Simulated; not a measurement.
# Bands by layer and vacuum level of the (100) face of bcc Cs (4-atom slab)

Wanted: the bands by layer, the work function or ionisation potential, and valence spectra of the (100) face of bcc Cs (4-atom slab). Spin–orbit coupling is left out of the bands unless a step names it.

Calculated with an electronic-structure code; DFT, r2SCAN, plane-wave PAW, default files, scalar-relativistic, in the first sound run; inputs show where later runs differ.

## Step 1: The structure

The structure is cubic, space group Im-3m (No. 229). The conventional cell has a = 6.067 Å, b = 6.067 Å, c = 6.067 Å, α = 90.00°, β = 90.00°, γ = 90.00°.

## Step 2: The crystal that the slab is cut from

The crystal itself, as given and without relaxation, is the reference for what the surface changes.

Input file input.yaml:

```yaml
crystal:
  lattice:
    - [-3.0335, 3.0335, 3.0335]
    - [3.0335, -3.0335, 3.0335]
    - [3.0335, 3.0335, -3.0335]
  atoms:
    - { symbol: Cs, position: [0.0, 0.0, 0.0] }
kpoints:
  mp_grid: { grid: [10, 10, 10] }
scf:
  occupations: { method: fermi_dirac, width: 0.05 }
  n_extra_bands: 12
hamiltonian:
  xc: r2scan
  pseudopotentials: { kind: paw }
output:
  forces: true
  stress: true
  efg: { contact_densities: true }
  dos:
    projected: true
    de: 0.05
    e_range: [-30, 12]
    nscf_kmesh: { grid: [14, 14, 14] }
```

Launch:

```
$ dft run input.yaml --threads 2 --pin off --max-ram 4096MiB --backend cpu --events-out ev --progress --plain --runs-dir out
```

Numbers of over 12 decimals in the logs are rounded to 6 here.

Output:

```text
scf.n_extra_bands = 12 over 5 filled bands (N_el = 9.0): the run solves 17 bands
Cs: output.efg is read without spin–orbit coupling, which moves field gradients at and beside such atoms by some per cent and up to a factor of two; PAW files take it under magnetization.noncollinear and magnetization.spin_orbit
Engine: dft, x86_64-unknown-linux-gnu
Pseudopotentials: kind: paw
Pseudopotential: Cs, paw, valence charge 9, recommended cutoff 500 eV (meta_gga), Cs.paw
Functional definition: r2SCAN
  parameter k0 = 0.174
  parameter k1 = 0.065
  parameter a1 = 4.9479
  exchange = r2scan_x(k0 = k0, k1 = k1, a1 = a1)
  correlation = r2scan_c
Crystal: 1 atoms, lattice volume = 111.659 Å³
Basis set: ecut = 500 eV, 2899 PW (Γ), exchange–correlation on 160×160×160 points (64 copies of the dense FFT grid, shifted against one another)
Bands: 17, of which v1, the nominal top of the filled ones, is band 5 counted from 1 (4 counted from 0)
Symmetry: 48 space group operations
Space group: Im-3m (ITA 229), of the structure as read, at distance tolerance 4.8e-5 Å
k-points: 47 of 1000
Non-local potential: Cs, projectors of the file, l = 0: 3, l = 1: 2, l = 2: 2, l = 3: 2
PAW form: soft (Blöchl's): semilocal exchange-correlation on the pseudo side does not see the compensation charge
PAW frozen core: Cs, regenerated for the run's functional (the file was generated under x = pbe(κ = 0.804, μ = 0.219515), c = pbe(β = 0.066725))
PAW one-centre angular grid: Cs, 302 points (default); XC on 160 Gauss nodes
Initial density: superposition of atomic densities (neutral atoms: chi_scale 0, normalization atom), corrected by the library's trained network
Initial wavefunctions: pseudopotential atomic-orbital guess
Functional: x = r2scan, c = r2scan; τ floored in thin density (d = 2e-4 eV/Å³)
SCF iter   1: F=—  HF=-5685.918824 eV  |F-HF|=—  |Δ(HF+E_count)|=         —  Δρ=2.05e-3  dr2=4.74e-3  dr2_τ=1.56e-4  ethr=1.77e-3  ⟨swp⟩=6.3  Hψ=5710  notcnv=0  defer=54
preconditioner: auto → Kerker (q_TF=auto, 1.793 Å⁻¹)  [metal: Δε(μ)=0.074 eV  Ē_g=6.103 eV  σ=0.050 eV  W_gap=0.33  n_scr=12 (ndim 8)  ℏωp=3.5 eV  f_vac=0.000  D(μ)=1.65/eV (n_scr^D=12)]
SCF iter   2: F=—  HF=-5685.919541 eV  |F-HF|=—  |Δ(HF+E_count)|=   7.16e-4  Δρ=1.09e-3  dr2=1.28e-3  dr2_τ=8.44e-5  ethr=5.27e-5  ⟨swp⟩=2.2  Hψ=1752  notcnv=0  defer=219
SCF iter   3: F=—  HF=-5685.919949 eV  |F-HF|=—  |Δ(HF+E_count)|=   4.08e-4  Δρ=1.93e-4  dr2=7.53e-5  dr2_τ=6.17e-6  ethr=1.42e-5  ⟨swp⟩=2.0  Hψ=1113  notcnv=0  defer=219
SCF iter   4: F=—  HF=-5685.920025 eV  |F-HF|=—  |Δ(HF+E_count)|=   7.58e-5  Δρ=6.43e-5  dr2=1.19e-5  dr2_τ=1.49e-7  ethr=8.37e-7  ⟨swp⟩=2.0  Hψ=795  notcnv=0  defer=219
SCF iter   5: F=—  HF=-5685.920037 eV  |F-HF|=—  |Δ(HF+E_count)|=   1.27e-5  Δρ=8.88e-6  dr2=2.18e-7  dr2_τ=1.18e-8  ethr=1.33e-7  ⟨swp⟩=2.0  Hψ=748  notcnv=0  defer=219
SCF iter   6: F=-5685.920037 eV  HF=-5685.920037 eV  |F-HF|=4.34e-9  |Δ(HF+E_count)|=   6.47e-8  Δρ=1.70e-6  dr2=2.60e-9  dr2_τ=2.92e-10  ethr=1.11e-9  ⟨swp⟩=11.3  Hψ=5312  notcnv=0
SCF 1 converged in 6 iterations: F = -5685.920037 eV  dr2 = 2.60e-9
  greatest PAW one-centre occupation: 0.917 electrons in one spin orbital (limit 2), on the Cs atom at site 0 (counted from 0), in its partial waves of l = 0
NSCF: frozen V_eff on 104 k-points
SCF converged after 6 iterations
Free energy (F): -5685.920037 eV
Harris-Foulkes:  -5685.920037 eV  (|F-HF|=4.34e-9)
Internal energy: -5685.907519 eV  (E = F + TS)
E sigma→0 (E₀):  -5685.913778 eV
Entropy (-TS):   -0.012518 eV (-12.518 meV/atom)
Fermi energy:    2.463783 eV
--- Per-component energies (eV) ---
  E_band       = -95.390631
  E_kinetic    = 140.958997
  E_local      = -387.315449  (includes V_loc(G=0)·N_el)
  E_nonlocal   = 29.303606
  E_hartree    = 135.203748
  E_xc         = -160.970076
  E_vxc        = -135.706237  (∫ρ·V_xc dr)
  E_paw        = -5093.319746  (= ΣΔE_a)
  E_vpaw       = -19.811416  (= ΣTr[D̂ρ^β])
  E_aug_tail   = -0.000000  (compensation charges beyond the density's cutoff)
  E_vtau       = 6.771858  (kinetic-family band-sum trace: ∫τ·v_τ [+ j·A + Jᵃ·Aᵃ] dr)
  E_ewald      = -349.818476
  E_core_change = 0.049879  (= ΣΔE_core)
  E_smearing   = -0.012518  (= −TS)
  E_closure    = 0.000000  (closes the sum)
  Σ components = -5685.920037   (vs F -5685.920037, Δ=0.00e0)
--- Forces (eV/Å), atoms counted from 1 ---
  atom   1  Cs     0.00000000    -0.00000000    -0.00000000
  max |Σ_I F_I| component: 5.01e-33 eV/Å
--- Stress (GPa, compression-positive) ---
        0.221438       0.000000       0.000000
        0.000000       0.221438      -0.000000
        0.000000       0.000000       0.221438
  P = ⅓ Tr σ = 0.2214 GPa (2.214 kbar)
--- PAW observables at the nuclei: V_zz in 10²¹ V/m², potentials from the cell's mean, atoms counted from 1 ---
  atom   1  Cs V_zz =    +0.000000   η = 0.0000   by run symmetry: forbidden
            electrostatic potential = -9366.772526 V   contact ρ = 1899516.026060 e/Å³
--- Band table (eV; the first three rows and the last of 47) ---
  k-point 0: bands = [... 1 lower, -8.7010, -8.7010, -8.7010, 0.6442, 5.2700, 5.2700, 5.2700, 6.1649, ... 8 higher]
  k-point 1: bands = [... 1 lower, -8.7164, -8.7058, -8.7011, 0.7640, 5.1257, 5.1259, 5.3874, 5.9604, ... 8 higher]
  k-point 2: bands = [... 1 lower, -8.7558, -8.7181, -8.7014, 1.1060, 4.6206, 4.8266, 5.7344, 5.9424, ... 8 higher]
  k-point 46: bands = [... 1 lower, -8.8074, -8.8074, -8.8074, 3.0606, 3.0606, 5.7705, 5.7705, 5.7705, ... 8 higher]
```

It took 21 s on 2 threads of AMD EPYC 7R43, shared host; peak memory 0.73 GiB; 37 s of CPU time.

The column dr2 measures how far the density is from self-consistency, as an energy; F and HF (Harris–Foulkes) agree once it is small.

This step gave:

* free energy: -5685.9200 eV
* energy at zero smearing: -5685.9138 eV
* smearing term TS: 0.01252 eV
* Fermi energy: 2.464 eV
* symmetry operations: 48
* pressure: 0.2214 GPa
* zero of energy: Fermi level
* share of occupied states in no projected shell: 0.0041 of the occupied states in the window
* DOS at the Fermi level: 1.236 states/eV/cell

The DOS has structure finer than the step of the table below, so its rows give means over 1 eV, whole bins alone (the curve runs from -26.3 to 8.62 eV). Peaks (eV: height): total -24.8: 20, -11.2: 32.7, 4.1: 5.04, 5.3: 5.82; Cs 5p -11.2: 32.6; Cs 6s -11.3: 0.187, 0.1: 1.25, 3.6: 0.174; Cs 6p* 0.9: 3.45, 4.1: 5.00, 5.3: 5.70, 7.7: 4.31; Cs 5s -24.8: 19.9.

* holds the states left over by the projection beside any projected weight of its own. DOS against E, zero at the Fermi level; means over each step; values in states/eV/cell:

```
E (eV)   total  Cs 5p    Cs 6s  Cs 6p*  Cs 5s
   -25    2.00      0  0.00809       0   1.99
   -24       0      0        0       0      0
   -23       0      0        0       0      0
   -22       0      0        0       0      0
   -21       0      0        0       0      0
   -20       0      0        0       0      0
   -19       0      0        0       0      0
   -18       0      0        0       0      0
   -17       0      0        0       0      0
   -16       0      0        0       0      0
   -15       0      0        0       0      0
   -14       0      0        0       0      0
   -13       0      0        0       0      0
   -12       0      0        0       0      0
   -11    6.00   5.98   0.0246  2.5e-4      0
   -10       0      0        0       0      0
    -9       0      0        0       0      0
    -8       0      0        0       0      0
    -7       0      0        0       0      0
    -6       0      0        0       0      0
    -5       0      0        0       0      0
    -4       0      0        0       0      0
    -3       0      0        0       0      0
    -2  0.0485      0   0.0480  5.2e-4      0
    -1   0.477      0    0.461  0.0155      0
     0    1.15      0    0.949   0.200      0
     1    2.16      0    0.167    2.00      0
     2    2.03      0   0.0920    1.94      0
     3    1.93      0   0.0724    1.86      0
     4    3.48      0   0.0634    3.42      0
     5    2.34      0   0.0542    2.28      0
     6    2.90      0   0.0188    2.88      0
     7    1.85      0  0.00210    1.85      0
     8    2.70      0  0.00187    2.70      0
```

Maxima picked by a test of local sharpness, so broad peaks and shoulders can be missing; peaks within 0.45 eV of a curve's cut are left out. Valence peaks, by row:

```
photon energy (eV)  binding energy (eV)  height (% of the maximum within 13 eV)  main shell  its share (%)
              40.8                11.25                                     100       Cs 5p          99.98
               900                 24.8                                   22.31       Cs 5s          99.66
               900                11.25                                     100       Cs 5p          99.91
              1487                 24.8                                   22.06       Cs 5s          99.66
              1487                11.25                                     100       Cs 5p          99.91
              9252                 24.8                                    42.8       Cs 5s          99.81
              9252                11.25                                     100       Cs 5p          99.83
```

The spectra weight each projected shell by its atomic cross section (Dirac–Hartree–Slater) and angular factor, for linear light with the analyser at 30° from the polarisation. Broadening, on top of any smearing of the DOS itself: a Gaussian of 0.35 eV and a Lorentzian of 0.1 eV plus 0.05 times the binding energy (full widths), Fermi edge at 20 K. Curves are cut 10 eV under the photon energy, above any shell that the free atom's threshold puts out of reach, or at the lower edge of the window: 11.2 eV at 21.2 eV, 26.3 eV at 40.8 eV, 26.3 eV at 900 eV, 26.3 eV at 1486.7 eV and 26.3 eV at 9251.7 eV. Dipole terms alone, which is rough above 3 keV; no background, satellites or final-state effects.

Share of each shell in the spectrum's area (%), by photon energy:

```
shell  21.2 eV  40.8 eV  900 eV  1486.7 eV  9251.7 eV
Cs 5s      0.0      3.8    27.6       27.4       42.1
Cs 5p     99.7     95.7    71.5       71.7       56.6
```

At the Fermi level the DOS is 1.24 states/eV a cell.

## Step 3: Relaxation

System of this step: Cs. The cell holds 4 atoms: 4 Cs. Cell: a = 6.067 Å, b = 6.067 Å, c = 23.101 Å, α = 90.0°, β = 90.0°, γ = 90.0°. It derives from Cs. How the cell was made: stoichiometric; both faces alike. Regions: L1, 1 atom (1 Cs); L2, 1 atom (1 Cs); L3, 1 atom (1 Cs); rest, 1 atom (1 Cs). Vacuum lies along c.

Levels and vacuum steps follow bond lengths, so the atoms are relaxed first. 2 atoms are held to stand for the bulk.

Input file input.yaml:

```yaml
crystal:
  lattice:
    - [6.067, 0.0, 0.0]
    - [0.0, 6.067, 0.0]
    - [0.0, 0.0, 23.1005]
  atoms:
    - { symbol: Cs, position: [1.0, 1.0, 0.696976256] }
    - { symbol: Cs, position: [0.5, 0.5, 0.565658752] }
    - { symbol: Cs, position: [1.0, 1.0, 0.434341248] }
    - { symbol: Cs, position: [0.5, 0.5, 0.303023744] }
kpoints:
  mp_grid: { grid: [6, 6, 1] }
scf:
  occupations: { method: fermi_dirac, width: 0.05 }
  n_extra_bands: 8
hamiltonian:
  xc: r2scan
  pseudopotentials: { kind: paw }
output:
  forces: true
  write_potential: true
  volumetric_format: []
relax:
  f_tol: 0.03
  max_steps: 45
  constraints: [{ sites: [1, 2] }]
```

Output:

```text
[...]
Crystal: 4 atoms, lattice volume = 850.295 Å³
Basis set: ecut = 500 eV, 21541 PW (Γ), exchange–correlation on 180×180×720 points (64 copies of the dense FFT grid, shifted against one another)
Bands: 26, of which v1, the nominal top of the filled ones, is band 18 counted from 1 (17 counted from 0)
Symmetry: 16 space group operations
[...]
k-points: 10 of 36
[...]
SCF iter   1: F=—  HF=-22743.348393 eV  |F-HF|=—  |Δ(HF+E_count)|=         —  Δρ=1.72e-3  dr2=2.71e-1  dr2_τ=7.03e-4  ethr=1.77e-3  ⟨swp⟩=12.3  Hψ=1755  notcnv=0
[...]
SCF iter   6: F=-22743.338531 eV  HF=-22743.338525 eV  |F-HF|=6.28e-6  |Δ(HF+E_count)|=   4.59e-5  Δρ=1.62e-5  dr2=3.67e-6  dr2_τ=1.15e-7  ethr=6.25e-8  ⟨swp⟩=11.7  Hψ=2350  notcnv=0
SCF 1 converged in 6 iterations: F = -22743.338531 eV  dr2 = 3.67e-6
[...]
relax step   1: F+E_penalty+E_count = -22743.33853083 eV  Δ(F+E_penalty+E_count) = +0.000e0 eV  max|allowed force component| = 7.840e-2 eV/Å  Δτ_max = 0.0000 Å  (6 SCF iters, dr2 threshold 2.25e-5 eV, accepted)
[...]
iter 1 solved again at ethr=2.89e-6 eV; its pass at ethr=3.10e-3 eV (dr2=1.04e-3 eV) is discarded
[...]
SCF iter   7: F=-22743.343243 eV  HF=-22743.343243 eV  |F-HF|=4.63e-8  |Δ(HF+E_count)|=   5.03e-8  Δρ=7.83e-7  dr2=7.39e-8  dr2_τ=1.92e-10  ethr=2.78e-10  ⟨swp⟩=11.0  Hψ=1577  notcnv=0
SCF 2 converged in 7 iterations: F = -22743.343243 eV  dr2 = 7.39e-8
[...]
relax step   2: F+E_penalty+E_count = -22743.34324290 eV  Δ(F+E_penalty+E_count) = -4.712e-3 eV  max|allowed force component| = 7.217e-2 eV/Å  Δτ_max = 0.0314 Å  (7 SCF iters, accepted)
SCF iter   1: F=—  HF=-22743.471920 eV  |F-HF|=—  |Δ(HF+E_count)|=         —  Δρ=7.25e-4  dr2=4.01e-2  dr2_τ=1.43e-1  ethr=5.80e-4  ⟨swp⟩=6.2  Hψ=1157  notcnv=0
[...]
SCF iter   8: F=-22743.363097 eV  HF=-22743.363097 eV  |F-HF|=1.83e-8  |Δ(HF+E_count)|=   7.64e-9  Δρ=9.16e-7  dr2=1.79e-8  dr2_τ=4.40e-10  ethr=2.78e-10  ⟨swp⟩=9.6  Hψ=1884  notcnv=0
SCF 3 converged in 8 iterations: F = -22743.363097 eV  dr2 = 1.79e-8
relax step   3: F+E_penalty+E_count = -22743.36309702 eV  Δ(F+E_penalty+E_count) = -1.985e-2 eV  max|allowed force component| = 3.899e-2 eV/Å  Δτ_max = 0.1790 Å  (8 SCF iters, accepted)
[...]
relax step   4: F+E_penalty+E_count = -22743.37155398 eV  Δ(F+E_penalty+E_count) = -8.457e-3 eV  max|allowed force component| = 5.684e-3 eV/Å  Δτ_max = 0.1908 Å  (8 SCF iters, accepted)
SCF iter   1: F=—  HF=-22743.356365 eV  |F-HF|=—  |Δ(HF+E_count)|=         —  Δρ=1.35e-4  dr2=1.25e-3  dr2_τ=4.99e-3  ethr=4.15e-5  ⟨swp⟩=4.1  Hψ=822  notcnv=0
[...]
SCF iter   7: F=-22743.371747 eV  HF=-22743.371747 eV  |F-HF|=5.86e-8  |Δ(HF+E_count)|=   1.04e-8  Δρ=9.93e-7  dr2=9.33e-8  dr2_τ=3.24e-10  ethr=2.78e-10  ⟨swp⟩=10.8  Hψ=1716  notcnv=0
SCF 5 converged in 7 iterations: F = -22743.371747 eV  dr2 = 9.33e-8
relax step   5: F+E_penalty+E_count = -22743.37174674 eV  Δ(F+E_penalty+E_count) = -1.928e-4 eV  max|allowed force component| = 9.685e-5 eV/Å  Δτ_max = 0.0334 Å  (7 SCF iters, accepted)
NSCF: frozen V_eff on 10 k-points
the band table was solved once a step of the walk had ended and its energy, with any forces and stress, was formed, with the checks that follow a solve (2047 applications of the Hamiltonian). They found nothing against the state; the energy, forces and stress were not computed again (output.eigenvalues in the input reference)
[...]
SCF iter   2: F=-22743.371747 eV  HF=-22743.371747 eV  |F-HF|=4.37e-11  |Δ(HF+E_count)|=  8.00e-10  Δρ=5.70e-7  dr2=8.10e-9  dr2_τ=1.23e-10  ethr=2.59e-10  ⟨swp⟩=9.4  Hψ=1460  notcnv=0
SCF 6 converged in 2 iterations: F = -22743.371747 eV  dr2 = 8.10e-9
[...]
WARN: The output density's exchange-correlation potential varies sharply where the density is thin. Do not read a vacuum level from v_tot or v_xc, or from such a field of the output density. On a cell that repeats whose density bears no net charge and no dipole along the vacuum's axis use v_es (v_loc + v_h of the components); under efield.dipole_correction with no amplitude use v_es + v_field, which holds any externa [...]
SCF converged after 2 iterations
Free energy (F): -22743.371747 eV
[...]
Internal energy: -22743.333283 eV  (E = F + TS)
E sigma→0 (E₀):  -22743.352515 eV
Entropy (-TS):   -0.038464 eV (-9.616 meV/atom)
Fermi energy:    0.434282 eV
[...]
--- Forces (eV/Å), atoms counted from 1 ---
  atom   1  Cs     0.00000000     0.00000000     0.00012605
  atom   2  Cs     0.00000000     0.00000000     0.03146860
  atom   3  Cs     0.00000000     0.00000000    -0.03146860
  atom   4  Cs     0.00000000     0.00000000    -0.00012605
  max |Σ_I F_I| component: 4.34e-19 eV/Å
--- Band table (eV; the first three rows and the last of 10) ---
  k-point 0: bands = [... 14 lower, -10.7914, -10.7914, -1.1555, -0.6345, 0.0512, 0.7081, 1.3030, 1.4305, ... 4 higher]
  k-point 1: bands = [... 14 lower, -10.7955, -10.7945, -0.9975, -0.4908, 0.1840, 0.8194, 1.2417, 1.5261, ... 4 higher]
  k-point 2: bands = [... 14 lower, -10.8002, -10.7986, -0.5510, -0.0916, 0.5276, 0.8037, 1.1077, 1.1948, ... 4 higher]
  k-point 9: bands = [... 14 lower, -10.8030, -10.8030, 0.7582, 0.7582, 1.2115, 1.2115, 1.2913, 1.2913, ... 4 higher]
--- Relaxed structure (5 steps of the walk, 5 accepted, 0 SCFs on fresh bases) ---
  F+E_penalty+E_count = -22743.37174674 eV   max|allowed force component| = 9.685e-5 eV/Å
  atoms:
    - { symbol: Cs, position: [1.0, 1.0, 0.715785] }
    - { symbol: Cs, position: [0.5, 0.5, 0.565658752] }
    - { symbol: Cs, position: [1.0, 1.0, 0.434341248] }
    - { symbol: Cs, position: [0.5, 0.5, 0.284215] }
```

Wall time 3.3 min (2 threads); peak memory 2.5 GiB.

Step by step:

| step | energy less that of the first step (eV) | largest force component (eV/Å) |
| --- | --- | --- |
| 1 | 0.0000 | 0.0784 |
| 2 | -0.0047 | 0.0722 |
| 3 | -0.0246 | 0.0390 |
| 4 | -0.0330 | 0.0057 |
| 5 | -0.0332 | 0.0001 |

Forces are held to the 16 operations that the run works with; a distortion that breaks them can't arise in this run.

The atoms that moved most (Å):

```csv
atom,dx,dy,dz,length
Cs4,0.000,0.000,-0.434,0.434
Cs1,0.000,0.000,0.434,0.434
```

Final coordinates:

```cif
data_structure
_symmetry_space_group_name_H-M 'P 1'
_symmetry_Int_Tables_number 1
_cell_length_a 6.0670
_cell_length_b 6.0670
_cell_length_c 23.1005
_cell_angle_alpha 90.000
_cell_angle_beta 90.000
_cell_angle_gamma 90.000
_cell_volume 850.29
loop_
_atom_site_label
_atom_site_type_symbol
_atom_site_fract_x
_atom_site_fract_y
_atom_site_fract_z
_atom_site_occupancy
Cs1 Cs 0.00000 0.00000 0.71579 1
Cs2 Cs 0.50000 0.50000 0.56566 1
Cs3 Cs 0.00000 0.00000 0.43434 1
Cs4 Cs 0.50000 0.50000 0.28421 1
```

This step gave:

```
free energy               : -22743.3717 eV
energy at zero smearing   : -22743.3525 eV
smearing term TS          : 0.03846 eV
Fermi energy              : 0.4343 eV
symmetry operations       : 16
work function, upper face : 1.961 eV
work function, lower face : 1.961 eV
```

The relaxation ends 8.3 meV an atom lower, with a largest force component of 9.7e-5 eV/Å on the free atoms.

[end of part 1 of 3]

[Logs are printed without paths, hosts, clocks, repeated set-up lines and the standing remarks that a program may print on its own settings, such as how far it seeks lower states.]

[Hosts, paths, dates, database ids (printed as entryN), source tags and the programs' standing remarks are cut or masked in the printed files.]

[Maps of the electrostatic potential energy from the program leave out the sawtooth potential of an applied field or a dipole correction, so their vacuum need not be flat; work functions include it.]
